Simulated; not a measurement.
## SbSI (Pna2_1): band gap by G0W0 on HSE06

Aim: the quasiparticle gap of SbSI (Pna2_1), starting from HSE06.

Calculated with an electronic-structure code; HSE06, then G0W0 on it, plane waves, PAW.

**What was measured.**

- Gap 2 eV: indirect gap from absorption edge; optical absorption (earlier work); 80 K; bulk crystal (crystal from earlier literature) (quoted in “Charge carrier coupling to the soft phonon mode in a ferroelectric semiconductor”, 2022, arxiv:2205.10960).

Report form: the programs' logs are mostly left out.

In doubt: masses and optical values from hybrid runs of this build are listed as unsure (step 3), which bears on the screening that GW takes from such a start.

## Step 1: Starting point

It takes space group Pna2_1 (No. 33, orthorhombic). Conventional cell: a = 9.151 Å, b = 10.703 Å, c = 4.143 Å, α = 90.00°, β = 90.00°, γ = 90.00°. Nearest to Sb lie 3 S at 2.49 to 2.78 Å and 2 I at 3.07 to 3.18 Å. Nearest to S lie 3 Sb at 2.49 to 2.78 Å. Nearest to I lie 2 Sb at 3.07 to 3.18 Å. Farther neighbours and most contacts between anions are not listed.

The cell and positions are those that the Materials Project relaxed with its own functionals (PBE, PBE+U or r2SCAN), kept fixed. Spin-orbit coupling is left out unless a step names it. The default PAW set here is soft_2. Its files were made with PBE.

## Step 2: The starting point: HSE06

HSE06 mixes in a quarter of exact exchange at short range.

This step: DFT, HSE06, plane waves, PAW.

input.yaml reads:

```yaml
crystal:
  lattice:
    - [9.150549, 0.0, 0.0]
    - [0.0, 10.702902, 0.0]
    - [0.0, 0.0, 4.14322]
  atoms:
    - { symbol: Sb, position: [0.604376, 0.377816, 0.281016] }
    - { symbol: Sb, position: [0.395624, 0.622184, 0.781016] }
    - { symbol: Sb, position: [0.895624, 0.877816, 0.781016] }
    - { symbol: Sb, position: [0.104376, 0.122184, 0.281016] }
    - { symbol: S, position: [0.350023, 0.459803, 0.267326] }
    - { symbol: S, position: [0.649977, 0.540197, 0.767326] }
    - { symbol: S, position: [0.149977, 0.959803, 0.767326] }
    - { symbol: S, position: [0.850023, 0.040197, 0.267326] }
    - { symbol: I, position: [0.009848, 0.68223, 0.260958] }
    - { symbol: I, position: [0.990152, 0.31777, 0.760958] }
    - { symbol: I, position: [0.490152, 0.18223, 0.760958] }
    - { symbol: I, position: [0.509848, 0.81777, 0.260958] }
kpoints:
  mp_grid: { grid: [2, 2, 4] }
  band_path:
    path:
      - [0.0, 0.0, 0.0]
      - [0.5, 0.0, 0.0]
      - [0.5, 0.5, 0.0]
      - [0.0, 0.5, 0.0]
      - [0.0, 0.0, 0.5]
      - [0.5, 0.0, 0.5]
      - [0.5, 0.5, 0.5]
      - [0.0, 0.5, 0.5]
      - [0.5, 0.0, 0.15]
    npoints: 1
hamiltonian:
  xc: hse06
scf:
  occupations: { method: fixed }
  n_extra_bands: 8
output:
  eigenvalues: true
```

The run is started by

```console
$ dft run input.yaml --threads 24 --pin off --max-ram 82944MiB --backend cuda --events-out ev --progress --plain --runs-dir out --devices 1 --max-vram 78GiB
```

The job ended after 13 s (1 × NVIDIA GB200 (shared by 2 runs) with 24 threads of Arm Neoverse V2, shared host; peak memory 2.3 GiB).

This step gave:

| Property | Result |
| --- | --- |
| gap | 2.356 eV |
| valence top at | k = (0.500, 0.000, 0.150) |
| conduction bottom at | S |
| least direct gap | 2.532 eV |
| exact-exchange fraction | 0.25 |

Over mesh and listed points the gap is 2.356 eV, from k = (0.500, 0.000, 0.150) to k = (0.500, 0.500, 0.000). The least direct gap found is 2.532 eV, at k = (0.500, 0.500, 0.000). On the 2×2×4 mesh alone the same run gives 2.468 eV, so that mesh misses an edge of HSE06: 2.468 − 2.356 = +0.112 eV.

## Step 3: G0W0 on the 2×2×4 mesh

G0W0 replaces the xc potential by a self-energy built once from the orbitals of the start. Levels are corrected in the window of bands that the input names, at points of the mesh.

This step: G0W0 on HSE06, plane waves, PAW.

input.yaml, the sections that differ from step 2:

```yaml
kpoints:
  mp_grid: { grid: [2, 2, 4] }
scf:
  occupations: { method: fixed }
gw:
  n_empty_bands: 428
  ecut_chi: 60
  qp_bands: [v4, c4]
  qp_kpoints: band_edges
  screening: { model: contour_deformation }
# crystal, hamiltonian: as in step 2
# output: removed
```

It took 45 s on 1 × NVIDIA GB200 (shared by 2 runs) with 24 threads; peak memory 3.7 GiB.

This step gave:

* bands summed: 504
* RPA ε∞ on this mesh (eigenvalues): 4.044, 5.877, 8.514
* plane waves in the screening matrix: 443
* q-points in the mesh: 16
* G0W0 gap over the corrected points: 2.756 eV
* k of the valence top: 0, 0, 0.25
* k of the conduction bottom: -0.5, -0.5, 0
* starting gap on the mesh: 2.468 eV
* Z at the valence top: 0.7731
* Z at the conduction bottom: 0.7973
* least direct G0W0 gap over the corrected points: 2.850 eV

Over 10 of 12 irreducible mesh points the G0W0 gap is 2.756 eV, from k = (0.000, 0.000, 0.250) to k = (-0.500, -0.500, 0.000). The HSE06 gap of this run on the mesh is 2.468 eV. The two states that bound the G0W0 gap lie that far apart at the start, so the correction of the gap is 2.756 − 2.468 = +0.288 eV.

Labels follow the order of the start: v1 is the top filled band, c1 the lowest empty one; levels that stay degenerate share a row, the window can cut a multiplet, doubted levels are not marked in this list, bands outside the window were not corrected, and the list may be a part of the corrected levels. Levels before and after the correction, in eV, zero at the valence-band top of each column:

```tsv
	conduction bottom	valence top
HSE06	2.47	0.00
G0W0	2.76	0.00
```

```tsv
	level	occupation	energy (eV)
HSE06	(0 0 0.25) v3	2	-0.141
HSE06	(0 0 0.25) v2	2	-0.126
HSE06	(0 0 0.25) v1	2	0.000
HSE06	(0 0 0.25) c1	0	2.918
HSE06	(0 0 0.25) c2	0	3.397
HSE06	(0 0 0.25) c3	0	3.401
HSE06	(-0.5 -0.5 0) v3	2	-0.102
HSE06	(-0.5 -0.5 0) v2-v1	2	-0.064
HSE06	(-0.5 -0.5 0) c1-c2	0	2.468
HSE06	(-0.5 -0.5 0) c3	0	3.241
G0W0	(0 0 0.25) v3	2	-0.150
G0W0	(0 0 0.25) v2	2	-0.135
G0W0	(0 0 0.25) v1	2	0.000
G0W0	(0 0 0.25) c1	0	3.204
G0W0	(0 0 0.25) c2	0	3.754
G0W0	(0 0 0.25) c3	0	3.746
G0W0	(-0.5 -0.5 0) v3	2	-0.112
G0W0	(-0.5 -0.5 0) v2-v1	2	-0.094
G0W0	(-0.5 -0.5 0) c1-c2	0	2.756
G0W0	(-0.5 -0.5 0) c3	0	3.637
```

The parts of the quasiparticle energy for the two states that bound the G0W0 gap, in eV on the run's own scale (QP = start + Σx + Σc − Vxc, with Σc at the quasiparticle energy):

```tsv
edge	k	band	start	Σx	Σc	Vxc	Z	QP
valence top	(0.000, 0.000, 0.250)	76	4.510	−17.038	1.610	−15.518	0.773	4.600
conduction bottom	(-0.500, -0.500, 0.000)	77	6.978	−8.905	−3.110	−12.394	0.797	7.356
```

For a hybrid start, Vxc holds its share of exact exchange.

## Step 4: Side by side

Each gap is the least one over the points named; times are wall times on shared hosts, not benchmarks. A G0W0 time includes the run's own self-consistent start. Runs with listed points see these and the mesh alone, so an edge that moves elsewhere is missed. Symmetry makes (0.500, 0.500, 0.000) and (-0.500, -0.500, 0.000) one point.

```tsv
level	mesh	files, cutoff	bands summed, screening	points	gap (eV)	valence top	conduction bottom	least direct gap (eV)	time
HSE06	2×2×4	soft_2 PAW, 420 eV	-	mesh and listed points	2.356	(0.500, 0.000, 0.150)	(0.500, 0.500, 0.000)	2.532	13 s
G0W0@HSE06	2×2×4	soft_2 PAW, 420 eV	504, 60 eV	10 of 12 irreducible mesh points	2.756	(0.000, 0.000, 0.250)	(-0.500, -0.500, 0.000)	2.850	45 s
```

Computed less measured, in eV, for the reports listed at the start; nothing is added to the computed values:

```tsv
row	computed (eV)	2 eV (quoted 2022)
HSE06, gap	2.356	+0.356
G0W0@HSE06, gap	2.756	+0.756
G0W0@HSE06, least direct gap	2.850	+0.850
```

## Step 5: What came out

```
HSE06 gap over mesh and listed points                : 2.356 eV, from k = (0.500, 0.000, 0.150) to k = (0.500, 0.500, 0.000)
G0W0@HSE06 gap over 10 of 12 irreducible mesh points : 2.756 eV, from k = (0.000, 0.000, 0.250) to k = (-0.500, -0.500, 0.000)
GW settings                                          : 2×2×4 mesh, 428 empty bands, screening to 60 eV
known limits                                         : finite bands, screening cutoff and k mesh; no spin-orbit coupling in G0W0
```

Over 10 of 12 irreducible mesh points the G0W0 gap is 2.756 eV, from k = (0.000, 0.000, 0.250) to k = (-0.500, -0.500, 0.000). The HSE06 gap of this run on the mesh is 2.468 eV. The two states that bound the G0W0 gap lie that far apart at the start, so the correction of the gap is 2.756 − 2.468 = +0.288 eV. The valence state moves by 4.600 − 4.510 = +0.090 eV and the conduction state by 7.356 − 6.978 = +0.378 eV, on the run's own scale; how far single levels stand from their limit in bands is not shown. Over mesh and listed points, HSE06 puts the valence top at k = (0.500, 0.000, 0.150), where no G0W0 correction was computed. The G0W0 gap over the whole zone is therefore not known from this run; at its settings it can only be equal to or under the 2.756 eV found, and no correction is carried over from another point. For the start itself the gap is 2.356 eV over mesh and listed points and 2.468 eV on the mesh of the G0W0 run. No second run with other bands and screening cutoff is shown, so the distance to the basis limit is not known. On another start, G0W0@LDA runs of this series (2×2×4 mesh, soft_2 PAW; not shown as steps) give 2.363 eV with 227 bands and 30 eV, 2.405 eV with 504 bands and 60 eV and 2.459 eV with 997 bands and 100 eV. G0W0 on other starts in this series, not shown as steps and not all at these settings: 2.405 eV on LDA (2×2×4, soft_2 PAW, 504 bands, 60 eV) and 2.947 eV on PBE0 (2×2×4, soft_2 PAW, 504 bands, 60 eV). Two runs of this series at another level, not shown as steps, test spin-orbit coupling. LDA+SOC against LDA: 1.333 − 1.545 = −0.212 eV, with the same mesh, set of files (read in its fully relativistic form for the spin-orbit run) and cutoff, and both edges at the same k points. The spin-orbit run sees mesh and listed points alone, so its gap is an upper bound: the coupling can move an edge off these points, the more so as this crystal has no centre of inversion, and the change over the zone, its sign included where it is small, is not known. What spin-orbit coupling does to the G0W0 levels was not computed, so no sum with the G0W0 gap is formed. Against experiment, G0W0@HSE06 at 2.756 eV lies +0.756 eV from 2 eV (quoted 2022). The differences hold parts that these runs do not separate: finite bands, cutoffs and mesh, points of the zone that were not corrected, the start of G0W0, spin-orbit coupling missing from it, static nuclei, no electron-hole attraction, a cell that is not a measured one, and what each experiment reads as the gap. How much each gives is not known from the steps shown. The G0W0 runs are scalar-relativistic. No pair of G0W0 runs that differ in the mesh alone is shown (2×2×4 is a supercell whose nearest images lie 17 Å apart), so the error from the mesh is not known here. G0W0 is shown with one set of atomic data (soft_2 PAW), so the error from the files is not known here.

[Paths, hosts, dates, memory and timing lines, banners, echoed tables and standing remarks are left out of the program output.]

[Logs are printed without paths, hosts, clocks, repeated set-up lines and the standing remarks that a program may print on its own settings, such as how far it seeks lower states.]

[Runs of the session that timed out or met a known fault of the program may be left out.]

[Cells called generated may have been cut or substituted from an entry of the Crystallography Open Database or the Materials Project.]

[Hosts, paths, dates, database ids (printed as entryN), source tags and the programs' standing remarks are cut or masked in the printed files.]

[Where an RPA ε∞ is given, it is that of the G0W0 mesh and is not shown converged in it. Names of k-points follow the symmetry that the program found, which can be lower than the space group named. Band edges on a path are those of the sampled points; other points can move an edge, and change direct to indirect where valleys lie close.]

[Hybrid gaps are those of their k-mesh and are not shown converged in it.]
